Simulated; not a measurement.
# G0W0 on several functionals: WO3 (P6/mmm)

Aim: G0W0 for WO3 (P6/mmm) on several starting functionals, at one mesh, band count and screening cutoff.

Calculated with an electronic-structure code; G0W0 on several functionals, plane waves, PAW.

**1. The starting structure**

Symmetry: P6/mmm, No. 191, hexagonal system. Conventional cell: a = 7.298 Å, b = 7.298 Å, c = 3.899 Å, α = 90.00°, β = 90.00°, γ = 120.00°. Nearest to W lie 6 O at 1.89 to 1.95 Å. Nearest to O lie 2 W at 1.95 Å. Nearest to O lie 2 W at 1.89 Å. Farther neighbours and most contacts between anions are not listed.

The cell and positions come from the Crystallography Open Database and are kept as given unless a step says otherwise. Spin-orbit coupling is left out unless a step names it. The default PAW set here is soft_2. Its files were made with PBE.

**2. G0W0 on LDA**

Now the one-shot GW correction: screening in the RPA, then the self-energy of the levels asked for.

This step: G0W0 on LDA, plane waves, PAW.

input.yaml

```yaml
crystal:
  lattice:
    - [7.298, 0.0, 0.0]
    - [-3.649, 6.3202533968, 0.0]
    - [0.0, 0.0, 3.899]
  atoms:
    - { symbol: W, position: [0.5, 0.0, 0.0] }
    - { symbol: W, position: [0.5, 0.5, 0.0] }
    - { symbol: W, position: [0.0, 0.5, 0.0] }
    - { symbol: O, position: [0.5, 0.0, 0.5] }
    - { symbol: O, position: [0.5, 0.5, 0.5] }
    - { symbol: O, position: [0.0, 0.5, 0.5] }
    - { symbol: O, position: [0.212, 0.424, 0.0] }
    - { symbol: O, position: [0.788, 0.212, 0.0] }
    - { symbol: O, position: [0.576, 0.788, 0.0] }
    - { symbol: O, position: [0.788, 0.576, 0.0] }
    - { symbol: O, position: [0.212, 0.788, 0.0] }
    - { symbol: O, position: [0.424, 0.212, 0.0] }
kpoints:
  mp_grid: { grid: [3, 3, 4] }
hamiltonian:
  xc: lda
scf:
  occupations: { method: fixed }
gw:
  n_empty_bands: 986
  ecut_chi: 180.0
  qp_bands: [v4, c4]
  qp_kpoints: band_edges
  screening: { model: contour_deformation }
```

Command:

```sh
$ dft run input.yaml --threads 3 --pin off --max-ram 92160MiB --backend cuda --events-out ev --progress --plain --runs-dir out --devices 1 --max-vram 13GiB
```

Numbers of over 12 decimals in the logs are rounded to 6 here.

What it wrote:

```text
GPUs: using 1 of 1 available (devices: 1).
Engine: dft, x86_64-unknown-linux-gnu
Pseudopotentials: kind: paw
Pseudopotential: W, paw, valence charge 14, recommended cutoff 420 eV (normal), W.paw
Pseudopotential: O, paw, valence charge 6, recommended cutoff 420 eV (normal), O.paw
Functional definition: SPW92
  exchange = slater_x
  correlation = pw_c
device memory: the entry about to start is reckoned to put 3.2 GiB on a device that reports 66.8 GiB free (of which the cap on the GPU budget leaves the run 13.0 GiB)
GPU FFT provider: cuFFT
GPU libraries: cuBLAS 13.8.2, cuFFT 12.4.0, cuSOLVER 12.3.4
Crystal: 12 atoms, lattice volume = 179.842 Å³
Basis set: ecut = 420 eV, 3493 PW (Γ)
Bands: 60, of which v1, the nominal top of the filled ones, is band 48 counted from 1 (47 counted from 0)
Symmetry: 24 space group operations
Space group: P6/mmm (ITA 191), of the structure as read, at distance tolerance 5.6e-5 Å
k-points: 9 of 36
Non-local potential: W, projectors of the file, l = 0: 3, l = 1: 2, l = 2: 2, l = 3: 1
Non-local potential: O, projectors of the file, l = 0: 2, l = 1: 2, l = 2: 1
PAW form: soft (Blöchl's): semilocal exchange-correlation on the pseudo side does not see the compensation charge
PAW frozen core: W, regenerated for the run's functional, and the local potential with it (the file was generated under x = pbe(κ = 0.804, μ = 0.219515), c = pbe(β = 0.066725))
PAW frozen core: O, regenerated for the run's functional, and the local potential with it (the file was generated under x = pbe(κ = 0.804, μ = 0.219515), c = pbe(β = 0.066725))
PAW one-centre angular grid: W, 590 points (default); XC on 64 Gauss nodes
PAW one-centre angular grid: O, 110 points (default); XC on 64 Gauss nodes
Initial density: superposition of atomic densities (neutral atoms: chi_scale 0, normalization atom), corrected by the library's trained network
Initial wavefunctions: pseudopotential atomic-orbital guess
GPU buffer pool allocated for 67500 grid points (all kernels)
GPU transforms: local potential and band sums: pruned to the plane-wave sphere, on 50×50×27
Functional: x = slater, c = lda
SCF iter   1: F=—  HF=-35389.625902 eV  |F-HF|=—  |Δ(HF+E_count)|=         —  Δρ=1.92e-2  dr2=6.55e-1  ethr=1.77e-3  ⟨swp⟩=4.6  Hψ=1904  notcnv=0  defer=76
preconditioner: auto → Resta (q_TF=auto, 2.457 Å⁻¹)  ε∞=5.6  [insulator: Δε(μ)=0.172 eV  Ē_g=10.976 eV  n_scr=44 (ndim 8)  ℏωp=23.5 eV  f_vac=0.258  ε∞_Penn≈5.6  vacuum switching on, ρ_ref=8.7e-3 e/Å³]
SCF iter   2: F=—  HF=-35389.510705 eV  |F-HF|=—  |Δ(HF+E_count)|=   1.15e-1  Δρ=8.17e-3  dr2=9.84e-2  ethr=6.82e-4  ⟨swp⟩=2.0  Hψ=898  notcnv=0  defer=77
SCF iter   3: F=—  HF=-35389.490819 eV  |F-HF|=—  |Δ(HF+E_count)|=   1.99e-2  Δρ=2.22e-3  dr2=5.93e-3  ethr=1.02e-4  ⟨swp⟩=2.0  Hψ=786  notcnv=0  defer=84
SCF iter   4: F=—  HF=-35389.489520 eV  |F-HF|=—  |Δ(HF+E_count)|=   1.30e-3  Δρ=7.29e-4  dr2=9.12e-4  ethr=6.18e-6  ⟨swp⟩=2.8  Hψ=920  notcnv=0  defer=86
SCF iter   5: F=—  HF=-35389.489394 eV  |F-HF|=—  |Δ(HF+E_count)|=   1.27e-4  Δρ=2.82e-4  dr2=1.43e-4  ethr=9.50e-7  ⟨swp⟩=2.0  Hψ=774  notcnv=0  defer=59
SCF iter   6: F=—  HF=-35389.489409 eV  |F-HF|=—  |Δ(HF+E_count)|=   1.55e-5  Δρ=8.24e-5  dr2=2.25e-5  ethr=1.49e-7  ⟨swp⟩=2.0  Hψ=772  notcnv=0  defer=31
SCF iter   7: F=—  HF=-35389.489410 eV  |F-HF|=—  |Δ(HF+E_count)|=   4.54e-7  Δρ=3.96e-5  dr2=4.68e-6  ethr=2.35e-8  ⟨swp⟩=1.1  Hψ=510  notcnv=0  defer=31
SCF iter   8: F=-35389.489410 eV  HF=-35389.489410 eV  |F-HF|=1.26e-8  |Δ(HF+E_count)|=   1.48e-7  Δρ=4.53e-6  dr2=3.26e-8  ethr=1.04e-10  ⟨swp⟩=11.0  Hψ=2182  notcnv=0
SCF 1 converged in 8 iterations: F = -35389.489410 eV  dr2 = 3.26e-8
  greatest PAW one-centre occupation: 1.000 electrons in one spin orbital (limit 2), on the W atom at site 2 (counted from 0), in its partial waves of l = 0
device memory: the entry about to start is reckoned to put 4.1 GiB on a device that reports 61.9 GiB free (of which the cap on the GPU budget leaves the run 13.0 GiB)
NSCF: frozen V_eff on 9 k-points
the band table was solved once the SCF had ended and its energy, with any forces and stress, was formed, with the checks that follow a solve (2132 applications of the Hamiltonian). They found nothing against the state; the energy, forces and stress were not computed again (output.eigenvalues in the input reference)
device memory: the entry about to start is reckoned to put 7.3 GiB on a device that reports 61.3 GiB free (of which the cap on the GPU budget leaves the run 13.0 GiB)
NSCF: frozen V_eff on 9 k-points
G₀W₀ screening: q 1/9
[... further progress lines ...]
device memory: the entry about to start is reckoned to put 0.9 GiB on a device that reports 40.4 GiB free (of which the cap on the GPU budget leaves the run 13.0 GiB)
NSCF: frozen V_eff on 1 k-points
device memory: the entry about to start is reckoned to put 0.9 GiB on a device that reports 40.4 GiB free (of which the cap on the GPU budget leaves the run 13.0 GiB)
NSCF: frozen V_eff on 1 k-points
SCF converged after 8 iterations
Free energy (F): -35389.489410 eV
Harris-Foulkes:  -35389.489410 eV  (|F-HF|=1.26e-8)
Internal energy: -35389.489410 eV  (E = F + TS)
E sigma→0 (E₀):  -35389.489410 eV
Fermi energy:    4.634056 eV
--- Per-component energies (eV) ---
  E_band       = -1188.363067
  E_kinetic    = 2897.619434
  E_local      = -10065.552061  (includes V_loc(G=0)·N_el)
  E_nonlocal   = 457.154754
  E_hartree    = 3888.633762
  E_xc         = -1434.962258
  E_vxc        = -1539.081272  (∫ρ·V_xc dr)
  E_paw        = -26248.721022  (= ΣΔE_a)
  E_vpaw       = -715.792967  (= ΣTr[D̂ρ^β])
  E_aug_tail   = 0.022456  (compensation charges beyond the density's cutoff)
  E_ewald      = -4885.406227
  E_core_change = 1.721752  (= ΣΔE_core)
  E_smearing   = -0.000000  (= −TS)
  E_closure    = -0.000000  (closes the sum)
  Σ components = -35389.489410   (vs F -35389.489410, Δ=0.00e0)
--- Band table (eV; the first three rows and the last of 9) ---
  k-point 0: bands = [... 44 lower, 3.5494, 3.7067, 3.7507, 3.7507, 5.1227, 5.2414, 5.2414, 6.9968, ... 8 higher]
  k-point 1: bands = [... 44 lower, 3.3205, 3.9752, 4.0420, 4.0420, 7.0113, 7.0127, 7.0127, 7.0812, ... 8 higher]
  k-point 2: bands = [... 44 lower, 3.3301, 4.5570, 4.6341, 4.6341, 7.0254, 7.0254, 8.3539, 8.4029, ... 8 higher]
  k-point 8: bands = [... 44 lower, 3.7917, 4.3265, 4.4161, 4.4161, 7.0764, 8.5815, 8.5815, 8.5980, ... 8 higher]
--- G₀W₀: contour deformation, 8 samples at zero and on the imaginary axis and 1 off it, 36 q-points, 986 empty bands' worth ---
  eigenvalues of the whole cell's RPA ε∞ on this k-mesh (on a slab, of 1 + 4πα/V) = 8.5556, 8.5556, 15.8636; static W/v taken at q = 0 is 0.086087
  bands read: the sum over 1034 bands ends inside a degenerate multiplet in 2 slots, whose members it reads at an even weight; the widest, k=0: bands 1034 to 1035 (counted from 1) at 1/2 each
  gw.qp_kpoints: band_edges: 7 of 9 stored k-points solved, in 1 pass; an edge of the gap read off the rows below is read off those points alone
    valence top: of the k-points left out ik 1 came nearest to being solved in a further pass, in band 47 (counted from 1, as in the quasiparticle table): it holds the edge there only if its correction is more favourable than any solved in that band by at least 0.592 eV; those differ by 0.043 eV
    conduction bottom: of the k-points left out ik 1 came nearest to being solved in a further pass, in band 50 (counted from 1, as in the quasiparticle table): it holds the edge there only if its correction is more favourable than any solved in that band by at least 1.873 eV; those differ by 0.094 eV
    ik  band        ε_KS         Σx   Σc(E_QP)       V_xc       Z   E_QP_lin       E_QP  E_QP is
     0    45      3.5494   -26.2911     4.2351   -21.8486  0.6842     3.3404     3.3420  root
     0    46      3.7067   -25.5067     4.5336   -20.8029  0.6593     3.5354     3.5365  root
     0    47      3.7507   -25.6592     4.5057   -20.9809  0.6632     3.5768     3.5780  root
     0    48      3.7507   -25.6592     4.5057   -20.9809  0.6632     3.5768     3.5780  root
     0    49      5.1227   -15.4874    -4.3425   -20.4688  0.7498     5.7734     5.7617  root
     0    50      5.2414   -15.5870    -4.4352   -20.6714  0.7485     5.9030     5.8905  root
     0    51      5.2414   -15.5870    -4.4352   -20.6714  0.7485     5.9030     5.8905  root
     0    52      6.9968   -17.4359    -4.3115   -22.4590  0.7224     7.7258     7.7084  root
     2    45      3.3301   -26.1422     4.4457   -21.4700  0.6801     3.1016     3.1035  root
     2    46      4.5570   -26.0535     4.5882   -21.3123  0.6694     4.4031     4.4039  root
     2    47      4.6341   -26.1789     4.5812   -21.4512  0.6692     4.4867     4.4875  root
     2    48      4.6341   -26.1789     4.5812   -21.4512  0.6692     4.4867     4.4875  root
     2    49      7.0254   -17.4455    -4.3362   -22.4949  0.7216     7.7563     7.7386  root
     2    50      7.0254   -17.4455    -4.3362   -22.4949  0.7216     7.7563     7.7386  root
     2    51      8.3539   -17.5179    -4.8889   -23.0780  0.6785     9.0443     9.0249  root
     2    52      8.4029   -17.5301    -4.9588   -23.1612  0.6778     9.0943     9.0751  root
     3    45      3.4607   -26.0360     4.2894   -21.5487  0.6770     3.2613     3.2627  root
     3    46      3.6690   -25.4837     4.5760   -20.7334  0.6628     3.4936     3.4947  root
     3    47      3.6751   -25.7727     4.4545   -21.1288  0.6724     3.4844     3.4857  root
     3    48      3.7457   -25.4479     4.5339   -20.7471  0.6594     3.5777     3.5788  root
     3    49      5.2004   -15.5564    -4.3996   -20.6012  0.7489     5.8578     5.8456  root
     3    50      6.3518   -16.7052    -4.0812   -21.4132  0.7247     6.9917     6.9787  root
     3    51      6.3856   -16.7798    -4.0540   -21.4603  0.7228     7.0249     7.0120  root
     3    52      7.2145   -17.2081    -4.3156   -22.2101  0.7175     7.9180     7.9009  root
[...]
8    45      3.7917   -25.3537     4.5481   -20.6411  0.6618     3.6262     3.6272  root
     8    46      4.3265   -25.8299     4.5850   -21.0856  0.6666     4.1663     4.1672  root
     8    47      4.4161   -25.9544     4.5731   -21.2278  0.6679     4.2619     4.2627  root
     8    48      4.4161   -25.9544     4.5731   -21.2278  0.6679     4.2619     4.2627  root
     8    49      7.0764   -16.4449    -4.5137   -21.6459  0.7243     7.7804     7.7637  root
     8    50      8.5815   -16.9779    -5.2093   -22.8567  0.6775     9.2727     9.2511  root
     8    51      8.5815   -16.9779    -5.2093   -22.8567  0.6775     9.2727     9.2511  root
     8    52      8.5980   -16.9806    -5.3774   -23.0672  0.6841     9.3317     9.3073  root
```

The job ended after 72 s (1 × NVIDIA H100 80GB HBM3 (shared by 6 runs) with 3 threads of AMD EPYC 7R13 (Zen 3), shared host; peak memory 3.2 GiB; 2 min of CPU time).

This step gave:

- bands summed: 1034
- RPA ε∞ on this mesh (eigenvalues): 8.556, 8.556, 15.86
- plane waves in the screening matrix: 975
- q-points in the mesh: 36
- G0W0 gap on the mesh: 1.274 eV
- k of the valence top: 0, 0, -0.5
- k of the conduction bottom: 0, 0, 0
- starting gap on the mesh: 0.4886 eV
- Z at the valence top: 0.6692
- Z at the conduction bottom: 0.7498
- least direct G0W0 gap on the computed points: 2.184 eV

The gap on the mesh goes from 0.49 eV to 1.27 eV, a correction of +0.79 eV. Between the two edge states, bare exchange in place of the xc potential would open the gap by 9.71 eV, and correlation takes back 8.92 eV.

(Continued in part 2 of 2.)

[Paths, hosts, dates, memory and timing lines, banners, echoed tables and standing remarks are left out of the program output.]

[Logs are printed without paths, hosts, clocks, repeated set-up lines and the standing remarks that a program may print on its own settings, such as how far it seeks lower states.]

[Runs of the session that timed out or met a known fault of the program may be left out.]

[Cells called generated may have been cut or substituted from an entry of the Crystallography Open Database or the Materials Project.]

[Hosts, paths, dates, database ids (printed as entryN), source tags and the programs' standing remarks are cut or masked in the printed files.]
